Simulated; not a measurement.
# Nb (Im-3m) as a conductor: channels at the Fermi level, part 2 of 2

Is Nb (Im-3m) a good ballistic conductor?

unnamed code; plane-wave DFT, PBE, fully relativistic PAW files, spin-orbit coupling; ballistic transport by layer matching (Landauer), zero bias.

So far, lead conductance per cell (G₀): step 3 (current along the normal of (100)) 2.67.

## 4. Current along the normal of (110)

The cell is set up so that its first two vectors span the (110) plane. A perfect crystal passes every channel, so the count of right-moving states at the Fermi level is the result.

This run holds the same structure in another cell (a 3.328 → 2.882 Å, b 3.328 → 2.882 Å, c 3.328 → 4.706 Å, γ 90.0 → 109.5°).

input.yaml

```yaml
crystal:
  lattice:
    - [2.8820459413, 0.0, 0.0]
    - [-0.9606819804, 2.7172189717, 0.0]
    - [0.0, 0.0, 4.7063613142]
  atoms:
    - { symbol: Nb, position: [0.0, 0.0, 0.0] }
    - { symbol: Nb, position: [0.5, 0.5, 0.5] }
hamiltonian:
  xc: pbe
  pseudopotentials: { kind: paw_fr }
scf:
  occupations: { method: fermi_dirac, width: 0.1 }
magnetization:
  noncollinear: true
  spin_orbit: true
kpoints:
  mp_grid: { grid: [14, 14, 9] }
output:
  transmission:
    leads: [[0, 0]]
    kmesh: [26, 26]
    e_range: [-0.27, 0.27]
    de: 0.036
```

Command:

```bash
dft run input.yaml --threads 2 --pin off --max-ram 4096MiB --backend cpu --events-out ev --progress --plain --runs-dir out
```

Numbers of over 12 decimals in the logs are rounded to 6 here.

The program printed:

```text
[...]
Crystal: 2 atoms, lattice volume = 36.856 Å³
Basis set: ecut = 420 eV, 729 PW (Γ)
Bands: 34, of which v1, the nominal top of the filled ones, is band 26 counted from 1 (25 counted from 0)
Symmetry: 16 space group operations + 16 with time reversal
[...]
k-points: 285 of 1764
Projection manifold: j_resolved (fully-relativistic pseudo-atomic orbitals)
[...]
SCF iter   1: F=—  HF=-9107.546057 eV  |F-HF|=—  |Δ(HF+E_count)|=         —  Δρ=7.77e-2  dr2=2.56e0  dr2_m=0.00e0 (ungated)  ethr=3.10e-3  |M|=0.00e0 ∫|m|=0.00e0 μB  |m|>n=0.0e0 m-floor=0.0e0 τ_xc=0.0e0  β_m=0.30  ⟨swp⟩=5.5  Hψ=21425  notcnv=0  defer=10
[...]
SCF iter   7: F=-9106.611293 eV  HF=-9106.611293 eV  |F-HF|=6.18e-11  |Δ(HF+E_count)|=   3.89e-9  Δρ=2.03e-6  dr2=7.12e-10  dr2_m=0.00e0 (ungated)  ethr=1.40e-10  |M|=0.00e0 ∫|m|=0.00e0 μB  |m|>n=0.0e0 m-floor=0.0e0 τ_xc=0.0e0  ⟨swp⟩=1.0  Hψ=14728  notcnv=0
SCF 1 converged in 7 iterations: F = -9106.611293 eV  dr2 = 7.12e-10
[...]
transmission: 152 of 1464 steps passed
transmission: 296 of 1464 steps passed
[...]
transmission: 1464 of 1464 steps passed
SCF converged after 7 iterations
Magnetization: |M| = 0.0000 μB,  M = (+0.0000, +0.0000, +0.0000) μB
Absolute magnetization: 0.0000 μB (∫|m|)
  site 0: m = (+0.0000, +0.0000, +0.0000) μB, |m| = 0.0000 μB  (R = 1.19 Å)
  site 1: m = (+0.0000, +0.0000, +0.0000) μB, |m| = 0.0000 μB  (R = 1.19 Å)
Free energy (F): -9106.611293 eV
[...]
Internal energy: -9106.508825 eV  (E = F + TS)
E sigma→0 (E₀):  -9106.560059 eV
Entropy (-TS):   -0.102468 eV (-51.234 meV/atom)
Fermi energy:    17.329462 eV
[...]
--- Band table (eV; the first three rows and the last of 285) ---
  k-point 0: bands = [... 22 lower, 17.6457, 17.6457, 17.6467, 17.6467, 17.7562, 17.7562, 19.4871, 19.4871, ... 4 higher]
  k-point 1: bands = [... 22 lower, 17.5884, 17.5884, 17.6628, 17.6628, 17.8220, 17.8220, 19.1430, 19.1430, ... 4 higher]
  k-point 2: bands = [... 22 lower, 17.3889, 17.3889, 17.5905, 17.5905, 18.1593, 18.1593, 18.4118, 18.4118, ... 4 higher]
  k-point 284: bands = [... 22 lower, 15.9916, 15.9916, 17.6409, 17.6409, 18.6444, 18.6444, 18.9210, 18.9210, ... 4 higher]
--- Transmission ---
  basis      : 67 plane waves across, 8 finite elements along
  points     : 183, standing for a mesh of 26 x 26
[...]
crystal 0  : Nb2, at the sites [0, 0], period 4.7064 Å: whole cells are its period
[...]
filled         : 24.6 meV over the level at which it is neutral
    channels       : 3.653846e0 of both spins
[...]
slowest decay  : 0.0657 /Å at (-0.2308, 0.1154)
```

It took 12 min on 2 threads of Intel Xeon Platinum 8488C (Sapphire Rapids), shared host; peak memory 0.8 GiB; 15 min of CPU time.

Numbers from this step:

```yaml
free_energy: -9106.6113 eV
energy_at_zero_smearing: -9106.5601 eV
cell_area: 7.831 Å²
ballistic_conductance_of_the_lead: 1.81e15 S/m²
estimated_errors_of_the_lead_s_conductance: 0, 5.1, 2.2 % (band edges, k-mesh, distance from neutral)
lead_conductance_per_cell: 1.825 G₀
```

Both spins together. Table of open channels, zone mean, lead by energy, zero at the Fermi level:

```tsv
energy (eV)	open channels, zone mean, lead
-0.270	4.36
-0.234	4.46
-0.198	4.32
-0.162	4.28
-0.126	4.16
-0.090	4.06
-0.054	3.78
-0.018	3.67
0.018	3.65
0.054	3.47
0.090	3.34
0.126	3.24
0.162	3.14
0.198	3.06
0.234	2.81
0.270	2.64
```

Open channels over k1 and k2. At -0.0180 eV from the Fermi level (the log's summary may quote the solved energy on the other side of it), spin spinor.

Ten even steps from '0' (0.00) to '9' (8.00):
```
55555522555555555572255555
55555522505555555772255555
55555522505555557772225555
55555522500555557772225555
55555522550055557772222255
22222222250000002222222222
22222222255000002222222222
75555522779777577552277777
55000555779777777752277775
55550005997777777772277755
55555000777777777770055555
55555500777777777750055555
55555500777777777770055555
55555500577777777770055555
55555500777777777770005555
55577722777777777995000555
55777722577777779775550005
77777722557757779772255555
22222222222000005522222222
22222222222000000522222222
55522222777555500552255555
55555222777555550052255555
55555222777555555052255555
55555522775555555052255555
55555522755555555552255555
55555522755555555572255555
```
Columns: k1 (b1) from -0.5 to 0.462; rows upwards: k2 (b2) from -0.5 to 0.462.

Spin spinor, k parallel (0, 0); listed up to 1.5 Å⁻¹. Table of Im kz of the slowest decaying states by energy, zero at the Fermi level:

```tsv
energy (eV)	decay 1 (Å⁻¹)	decay 2 (Å⁻¹)	decay 3 (Å⁻¹)	decay 4 (Å⁻¹)
-0.270	0.137	0.337	0.729	1.15
-0.234	0.122	0.327	0.718	1.15
-0.198	0.103	0.317	0.706	1.15
-0.162	0.0790	0.306	0.694	1.14
-0.126	0.0404	0.296	0.682	1.14
-0.090	0.284	0.669	1.13	-
-0.054	0.272	0.656	1.13	-
-0.018	0.260	0.642	1.13	-
0.018	0.247	0.627	1.12	-
0.054	0.233	0.612	1.12	-
0.090	0.218	0.595	1.11	-
0.126	0.202	0.577	1.11	-
0.162	0.184	0.558	1.11	-
0.198	0.164	0.537	1.10	-
0.234	0.141	0.513	1.10	-
0.270	0.111	0.485	1.09	-
```

Slowest decay crystal 0 over k1 and k2. At -0.0180 eV from the Fermi level (the log's summary may quote the solved energy on the other side of it), spin spinor.

Ten even steps from '_' (0.000) to '@' (0.154):
```
____________________________________________________
__________________::________________________________
__________________%%________________________________
__________________--%%______________________________
____________________##%%____________________________
____________________--@@@@##@@%%____________________
______________________**%%====##____________________
____________________________________________________
____::%%--__________________________________________
________%%##--______________________________________
__________%%@@**______________________##%%__________
____________@@%%______________________==@@__________
____________##==______________________==##__________
____________@@==______________________%%@@__________
____________%%##______________________**@@%%________
________________________________________--##%%______
____________________________________________--%%::__
____________________________________________________
______________________##====%%**____________________
______________________%%@@##@@@@--__________________
______________________________%%##__________________
________________________________%%--________________
__________________________________%%________________
__________________________________::________________
____________________________________________________
____________________________________________________
```
Columns: k1 (b1) from -0.5 to 0.462; rows upwards: k2 (b2) from -0.5 to 0.462.

The ballistic conductance of the lead is 1.8e15 S/m², 3.5 % under the 1.9e15 S/m² of the last finished run, within the error estimates, leads' steps apart, of 3.4 and 5.1 %.

## 5. Current along the normal of (110), with changed settings

A repeat with a changed input, to see how far the result depends on it.

This step: plane-wave DFT, PBE, fully relativistic PAW files, spin-orbit coupling; ballistic transport by layer matching (Landauer), zero bias; changed: output.transmission.kmesh = [13, 13], output.transmission.e_range = [0, 2], output.transmission.de = 0.1.

Changes to input.yaml since step 4:

```diff
@@ -19,6 +19,2 @@
 output:
-  transmission:
-    leads: [[0, 0]]
-    kmesh: [26, 26]
-    e_range: [-0.27, 0.27]
-    de: 0.036
+  transmission: { leads: [[0, 0]], kmesh: [13, 13], e_range: [0, 2], de: 0.1 }
```

The program printed:

```text
[...]
Crystal: 2 atoms, lattice volume = 36.856 Å³
Basis set: ecut = 420 eV, 729 PW (Γ)
Bands: 34, of which v1, the nominal top of the filled ones, is band 26 counted from 1 (25 counted from 0)
Symmetry: 16 space group operations + 16 with time reversal
[...]
k-points: 285 of 1764
Projection manifold: j_resolved (fully-relativistic pseudo-atomic orbitals)
[...]
SCF iter   1: F=—  HF=-9107.546057 eV  |F-HF|=—  |Δ(HF+E_count)|=         —  Δρ=7.77e-2  dr2=2.56e0  dr2_m=0.00e0 (ungated)  ethr=3.10e-3  |M|=0.00e0 ∫|m|=0.00e0 μB  |m|>n=0.0e0 m-floor=0.0e0 τ_xc=0.0e0  β_m=0.30  ⟨swp⟩=5.5  Hψ=21425  notcnv=0  defer=10
[...]
SCF iter   7: F=-9106.611293 eV  HF=-9106.611293 eV  |F-HF|=6.18e-11  |Δ(HF+E_count)|=   3.89e-9  Δρ=2.03e-6  dr2=7.12e-10  dr2_m=0.00e0 (ungated)  ethr=1.40e-10  |M|=0.00e0 ∫|m|=0.00e0 μB  |m|>n=0.0e0 m-floor=0.0e0 τ_xc=0.0e0  ⟨swp⟩=1.0  Hψ=14728  notcnv=0
SCF 1 converged in 7 iterations: F = -9106.611293 eV  dr2 = 7.12e-10
[...]
transmission: 40 of 392 steps passed
transmission: 80 of 392 steps passed
[...]
transmission: 392 of 392 steps passed
SCF converged after 7 iterations
Magnetization: |M| = 0.0000 μB,  M = (+0.0000, +0.0000, +0.0000) μB
Absolute magnetization: 0.0000 μB (∫|m|)
  site 0: m = (+0.0000, +0.0000, +0.0000) μB, |m| = 0.0000 μB  (R = 1.19 Å)
  site 1: m = (+0.0000, +0.0000, +0.0000) μB, |m| = 0.0000 μB  (R = 1.19 Å)
Free energy (F): -9106.611293 eV
[...]
Internal energy: -9106.508825 eV  (E = F + TS)
E sigma→0 (E₀):  -9106.560059 eV
Entropy (-TS):   -0.102468 eV (-51.234 meV/atom)
Fermi energy:    17.329462 eV
[...]
--- Band table (eV; the first three rows and the last of 285) ---
  k-point 0: bands = [... 22 lower, 17.6457, 17.6457, 17.6467, 17.6467, 17.7562, 17.7562, 19.4871, 19.4871, ... 4 higher]
  k-point 1: bands = [... 22 lower, 17.5884, 17.5884, 17.6628, 17.6628, 17.8220, 17.8220, 19.1430, 19.1430, ... 4 higher]
  k-point 2: bands = [... 22 lower, 17.3889, 17.3889, 17.5905, 17.5905, 18.1593, 18.1593, 18.4118, 18.4118, ... 4 higher]
  k-point 284: bands = [... 22 lower, 15.9916, 15.9916, 17.6409, 17.6409, 18.6444, 18.6444, 18.9210, 18.9210, ... 4 higher]
--- Transmission ---
  basis      : 67 plane waves across, 8 finite elements along
  points     : 49, standing for a mesh of 13 x 13
[...]
crystal 0  : Nb2, at the sites [0, 0], period 4.7064 Å: whole cells are its period
[...]
channels       : 3.467456e0 of both spins
    conductance    : none, the energies end too early or step too widely for 300 K: set another output.transmission.e_range or a lower de, or, where they end at an eighth of basis.ecutwfc, a higher one
    slowest decay  : 0.1008 /Å at (0.2308, 0.0000)
```

The job ended after 2.4 min (2 threads; peak memory 0.8 GiB; 3.4 min of CPU time).

Residual by cycle:

cycle, log10 residual and a bar from the least value:
```
        1        0.4 ##############################
        2        0.1 #############################
        3       -2.5 #####################
        4       -3.7 #################
        5       -5.8 ##########
        6       -7.4 #####
        7       -9.1
```

The run finished with changed settings (output.transmission.kmesh = [13, 13], output.transmission.e_range = [0, 2] and output.transmission.de = 0.1); it serves as a test.

## 6. Summary of results

- Sharvin conductance along the normal of (100): 1.9e15 S/m²
- Sharvin conductance along the normal of (110): 1.8e15 S/m²

**Reading.** Nb (Im-3m) conducts ballistically at 1.8 to 1.9×10¹⁵ S/m², above copper's free-electron value, G0 k_F²/4π = 1.14×10¹⁵ S/m² for k_F = 1.36 Å⁻¹. The mean over these directions is 1.8×10¹⁵ S/m²; for a spherical Fermi surface 3/(4 G/A) would give ρλ = 4.1×10⁻¹⁶ Ω m², and narrow wires want a small ρλ. The best direction conducts 3.6 % more than the worst; with an error estimate of up to 5.1 % on each value, that isn't resolved. This Fermi surface has several sheets, so the spherical formula is a guide alone. A ballistic conductance counts channels; it says nothing of how often electrons scatter.

[Logs are printed without paths, hosts, clocks, repeated set-up lines and the standing remarks that a program may print on its own settings, such as how far it seeks lower states.]

[Hosts, paths, dates, database ids (printed as entryN), source tags and the programs' standing remarks are cut or masked in the printed files.]
